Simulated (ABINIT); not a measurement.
# Quasiparticle gap of Diamond (Fd-3m, 2 atoms a cell) in ABINIT, part 3 of 3

How does a plane-wave GW calculation on Diamond (Fd-3m, 2 atoms a cell) run from the first input to the gap?

ABINIT 10.8.3; PBE and many-body steps on it, plane waves. Known limits of the many-body steps: not at the basis limit; coarse k mesh.

So far. Step 4 (Empty states on the mesh, 6×6×6 mesh, 64 bands): On this mesh the gap is 4.207 eV. Step 5 (Screening, 6×6×6 mesh, 56 bands, screening to 217.7 eV): Local fields lower ε∞ by 7 %. On a Γ-centred mesh this coarse the value itself is usually too large, while a short band sum pulls it down.

### 6. Self-energy, 6×6×6 mesh, 56 bands, screening to 217.7 eV

The self-energy is evaluated for the states that the input lists, and the levels follow from it, in one-shot runs by the linearised quasiparticle equation.

This step: G0W0 on PBE, plane waves, norm-conserving pseudopotentials.

Input file run.abi:

```
acell 3*1.0 Angstrom
rprim 
  -0.000000000000 1.783370000000 1.783370000000
  1.783370000000 -0.000000000000 1.783370000000
  1.783370000000 1.783370000000 0.000000000000
ntypat 1
znucl 6
natom 2
typat 1 1
xred 
  0.000000000000 0.000000000000 -0.000000000000
  0.250000000000 0.250000000000 0.250000000000
pp_dirpath "pseudos"
pseudos "C.upf"
ecut 37
ngkpt 6 6 6
nshiftk 1
shiftk 0 0 0
kptopt 1
chksymbreak 0
istwfk *1
occopt 1
irdwfk 1
optdriver 4
nband 56
gwcalctyp 0
ecutsigx 37
symsigma 1
nkptgw 2
kptgw 
  0.0000000000 0.0000000000 0.0000000000
  0.3333333333 0.3333333333 0.0000000000
bdgw 
  2 7
  3 6
ecuteps 8
irdscr 1
ppmodel 1
indata_prefix "in"
outdata_prefix "out"
tmpdata_prefix "tmp"
```

Command:

```console
$ OMP_NUM_THREADS=1 mpirun -n 8 abinit run.abi > log
```

Numbers of over 12 decimals in the logs are rounded to 6 here.

The log of the run:

```text
.Version 10.8.3 of ABINIT. v10.8.2 released Aug 2026.

 Symmetries : space group Fd -3 m (#227); Bravais cF (face-center cubic)
[... echo of the input left out ...]
== DATASET  1 ==================================================================
-   mpi_nproc: 8, omp_nthreads: 1 (-1 if OMP is not activated)

--- !DatasetInfo
iteration_state: {dtset: 1, }
dimensions: {natom: 2, nkpt: 16, mband: 56, nsppol: 1, nspinor: 1, nspden: 1, mpw: 869, }
cutoff_energies: {ecut:  37.0, pawecutdg:  -1.0, }
electrons: {nelect:   8.00000000E+00, charge:   0.00000000E+00, occopt:   1.00000000E+00, tsmear:   1.00000000E-02, }

 SIGMA: Calculation of the GW corrections

 Based on a program developped by R.W. Godby, V. Olevano, G. Onida, and L. Reining.
 Incorporated in ABINIT by V. Olevano, G.-M. Rignanese, and M. Torrent.
.Using double precision arithmetic ; gwpc =  8

[... cell and pseudopotentials left out ...]
--------------------------------------------------------------------------------

 ==== K-mesh for the wavefunctions ====
 Number of points in the irreducible wedge :    16
[... list of points left out ...]
 Together with 48 symmetry operations and time-reversal symmetry
 yields   216 points in the full Brillouin Zone.

 ==== Q-mesh for screening function ====
 Number of points in the irreducible wedge :    16
[... list of points left out ...]
 Together with 48 symmetry operations and time-reversal symmetry
 yields   216 points in the full Brillouin Zone.

 vcoul_init : cutoff-mode = AUXILIARY_FUNCTION
 q-points for optical limit:   1
     1)      0.000010    0.000020    0.000030
 setmesh: FFT mesh size selected  =    32x   32x   32
          total number of points  =        32768

 Number of electrons calculated from density =    8.0000; Expected =    8.0000
 average of density, n =  0.104505
 r_s =    1.3170
 omega_plasma =   31.1835 [eV]

 === KS Band Gaps ===
  >>>> For spin  1
   Minimum direct gap =   5.6255 [eV], located at k-point      :   0.0000  0.0000  0.0000
   Fundamental gap    =   4.2072 [eV], Top of valence bands at :   0.0000  0.0000  0.0000
                                       Bottom of conduction at :   0.3333  0.3333  0.0000
 SIGMA fundamental parameters:
 PLASMON POLE MODEL  1
 number of plane-waves for SigmaX                  869
 number of plane-waves for SigmaC and W             65
 number of plane-waves for wavefunctions           869
 number of bands                                    56
 number of independent spin polarizations            1
 number of spinorial components                      1
 number of k-points in IBZ                          16
 number of q-points in IBZ                          16
 number of symmetry operations                      48
 number of k-points in BZ                          216
 number of q-points in BZ                          216
 number of frequencies for dSigma/dE                 9
 frequency step for dSigma/dE [eV]                0.25
 number of omega for Sigma on real axis              0
 max omega for Sigma on real axis  [eV]           0.00
 zcut for avoiding poles [eV]                     0.10

 EPSILON^-1 parameters (SCR file):
 dimension of the eps^-1 matrix on file             65
 dimension of the eps^-1 matrix used                65
 number of plane-waves for wavefunctions           869
 number of bands                                    56
 number of q-points in IBZ                          16
 number of frequencies                               2
 number of real frequencies                          1
 number of imag frequencies                          1

 matrix elements of self-energy operator (all in [eV])

 Perturbative Calculation

--- !SelfEnergy_ee
iteration_state: {dtset: 1, }
kpoint     : [   0.000,    0.000,    0.000, ]
spin       : 1
KS_gap     :    5.626
QP_gap     :    7.357
Delta_QP_KS:    1.731
data: !SigmaeeData |
     Band     E0 <VxcDFT>   SigX SigC(E0)      Z dSigC/dE  Sig(E)    E-E0       E
        2  10.293 -16.964 -19.357   1.682   0.831  -0.203 -17.555  -0.591   9.701
        3  10.293 -16.964 -19.357   1.682   0.831  -0.203 -17.555  -0.591   9.701
        4  10.293 -16.964 -19.357   1.682   0.831  -0.203 -17.555  -0.591   9.701
        5  15.918 -15.643  -9.471  -4.802   0.832  -0.201 -14.503   1.140  17.058
        6  15.918 -15.643  -9.471  -4.802   0.832  -0.201 -14.503   1.140  17.058
        7  15.918 -15.643  -9.471  -4.802   0.832  -0.201 -14.503   1.140  17.058

--- !SelfEnergy_ee
iteration_state: {dtset: 1, }
kpoint     : [   0.333,    0.333,    0.000, ]
spin       : 1
KS_gap     :    9.531
QP_gap     :   11.171
Delta_QP_KS:    1.640
data: !SigmaeeData |
     Band     E0 <VxcDFT>   SigX SigC(E0)      Z dSigC/dE  Sig(E)    E-E0       E
        3   4.969 -16.011 -20.351   3.168   0.818  -0.223 -16.969  -0.957   4.011
        4   4.969 -16.011 -20.351   3.168   0.818  -0.223 -16.969  -0.957   4.011
        5  14.500 -14.283  -8.788  -4.684   0.841  -0.190 -13.601   0.682  15.182
        6  18.110 -13.231  -7.036  -5.420   0.841  -0.189 -12.579   0.652  18.762

== END DATASET(S) ==============================================================
================================================================================

 -outvars: echo values of variables after computation  --------
           etotal      0.0000000000E+00
            nband          56
             nkpt          16
          spgroup         227
 [... the other variables as echoed above ...]

 Calculation completed.
```

The job ended after 1.9 s (8 MPI ranks of Arm Neoverse V2, shared host; peak memory 0.12 GiB).

Numbers from this step:

```yaml
g0w0_gap_on_the_points_computed: 5.481 eV
starting_gap_on_the_mesh: 4.207 eV
k_of_the_valence_top: 0, 0, 0
k_of_the_conduction_bottom: 0.3333, 0.3333, 0
z_at_the_valence_top: 0.831
z_at_the_conduction_bottom: 0.841
least_direct_g0w0_gap_on_the_computed_points: 7.357 eV
```

The gap on the mesh goes from 4.21 eV to 5.48 eV, a correction of +1.27 eV. The start differs from the 4.23 eV found before because the two sample other k points.

Limits: finite bands, cutoff and mesh; coarse k mesh. v1 is the top filled band, c1 the lowest empty one. Levels before and after the correction, in eV, zero at the valence-band top of each column:

|  | conduction bottom | valence top |
| --- | --- | --- |
| Kohn-Sham | 4.21 | 0.00 |
| G0W0 | 5.48 | 0.00 |

|  | level | energy (eV) |
| --- | --- | --- |
| Kohn-Sham | Γ v3-v1 | 0.000 |
| Kohn-Sham | Γ c1-c3 | 5.626 |
| Kohn-Sham | (0.333 0.333 0) v2-v1 | -5.324 |
| Kohn-Sham | (0.333 0.333 0) c1 | 4.207 |
| Kohn-Sham | (0.333 0.333 0) c2 | 7.817 |
| G0W0 | Γ v3-v1 | 0.000 |
| G0W0 | Γ c1-c3 | 7.357 |
| G0W0 | (0.333 0.333 0) v2-v1 | -5.690 |
| G0W0 | (0.333 0.333 0) c1 | 5.481 |
| G0W0 | (0.333 0.333 0) c2 | 9.061 |

### 7. Where the time went

Times are wall times on 8 MPI ranks of Arm Neoverse V2, shared host, good to a factor of about two.

| step | time | share | memory (GiB) |
| --- | --- | --- | --- |
| ground state | 2.3 s | 18 % | 0.07 |
| bands along the symmetry lines | 2.1 s | 16 % | 0.06 |
| empty states on the mesh | 2.6 s | 20 % | 0.11 |
| screening | 4.1 s | 32 % | 0.71 |
| self-energy | 1.9 s | 14 % | 0.12 |

### 8. Outcome

| Item | Value |
| --- | --- |
| PBE gap | 4.19 eV, indirect |
| G0W0 gap on the mesh | 5.48 eV |
| GW settings | 6×6×6 mesh, 56 bands, screening to 217.7 eV, Godby-Needs plasmon pole |
| known limits | not at the basis limit; coarse k mesh |

**Reading.** G0W0 moves the gap on the mesh from 4.21 eV to 5.48 eV (+1.27 eV), with Z of 0.83 and 0.84 at the edges. Local fields lower the RPA ε∞ on this mesh from 6.19 to 5.76; a Γ-centred mesh this coarse tends to raise both, most where the direct gap is narrow, while a short band sum lowers them. Only 2 of the mesh's irreducible points were corrected, so a valley elsewhere could overtake. The dearest step here is «screening». Against experiment, by G0W0@PBE: the gap of 5.46 eV lies −0.01 eV from the measured 5.47 eV (kind not stated, quoted 2024); the gap of 5.46 eV lies −0.04 eV from the measured 5.5 eV (kind not stated, quoted 2019). The calculation has static nuclei and no excitons; a measured gap holds zero-point and thermal motion, which mostly lowers it. Bands and cutoff are finite, so the gap is not at the basis limit. The miss can reach some tenths of an eV and take either sign; the mesh is an error of its own. In the G0W0 run levels were corrected at 2 k points alone, so a gap called «on the mesh» is the least over those, and an edge elsewhere would be missed. The 6×6×6 mesh is coarse for this cell, which bears on the long-range parts of exchange and screening.

[Paths, hosts, dates, memory and timing lines, banners, echoed tables and standing remarks are left out of the program output.]

[Logs are printed without paths, hosts, clocks, repeated set-up lines and the standing remarks that a program may print on its own settings, such as how far it seeks lower states.]

[Runs of the session that timed out or met a known fault of the program may be left out.]

[Hosts, paths, dates, database ids (printed as entryN), source tags and the programs' standing remarks are cut or masked in the printed files.]

[G0W0 gaps are taken among the corrected bands and points alone; a level outside them can change the order at an edge.]

[Where the unnamed code stands beside ABINIT at settings called matched, ABINIT's density can come from a denser mesh and the files from another edition; pairs whose starting gaps differed by over 0.03 eV were left out, so agreement reads better than it is.]
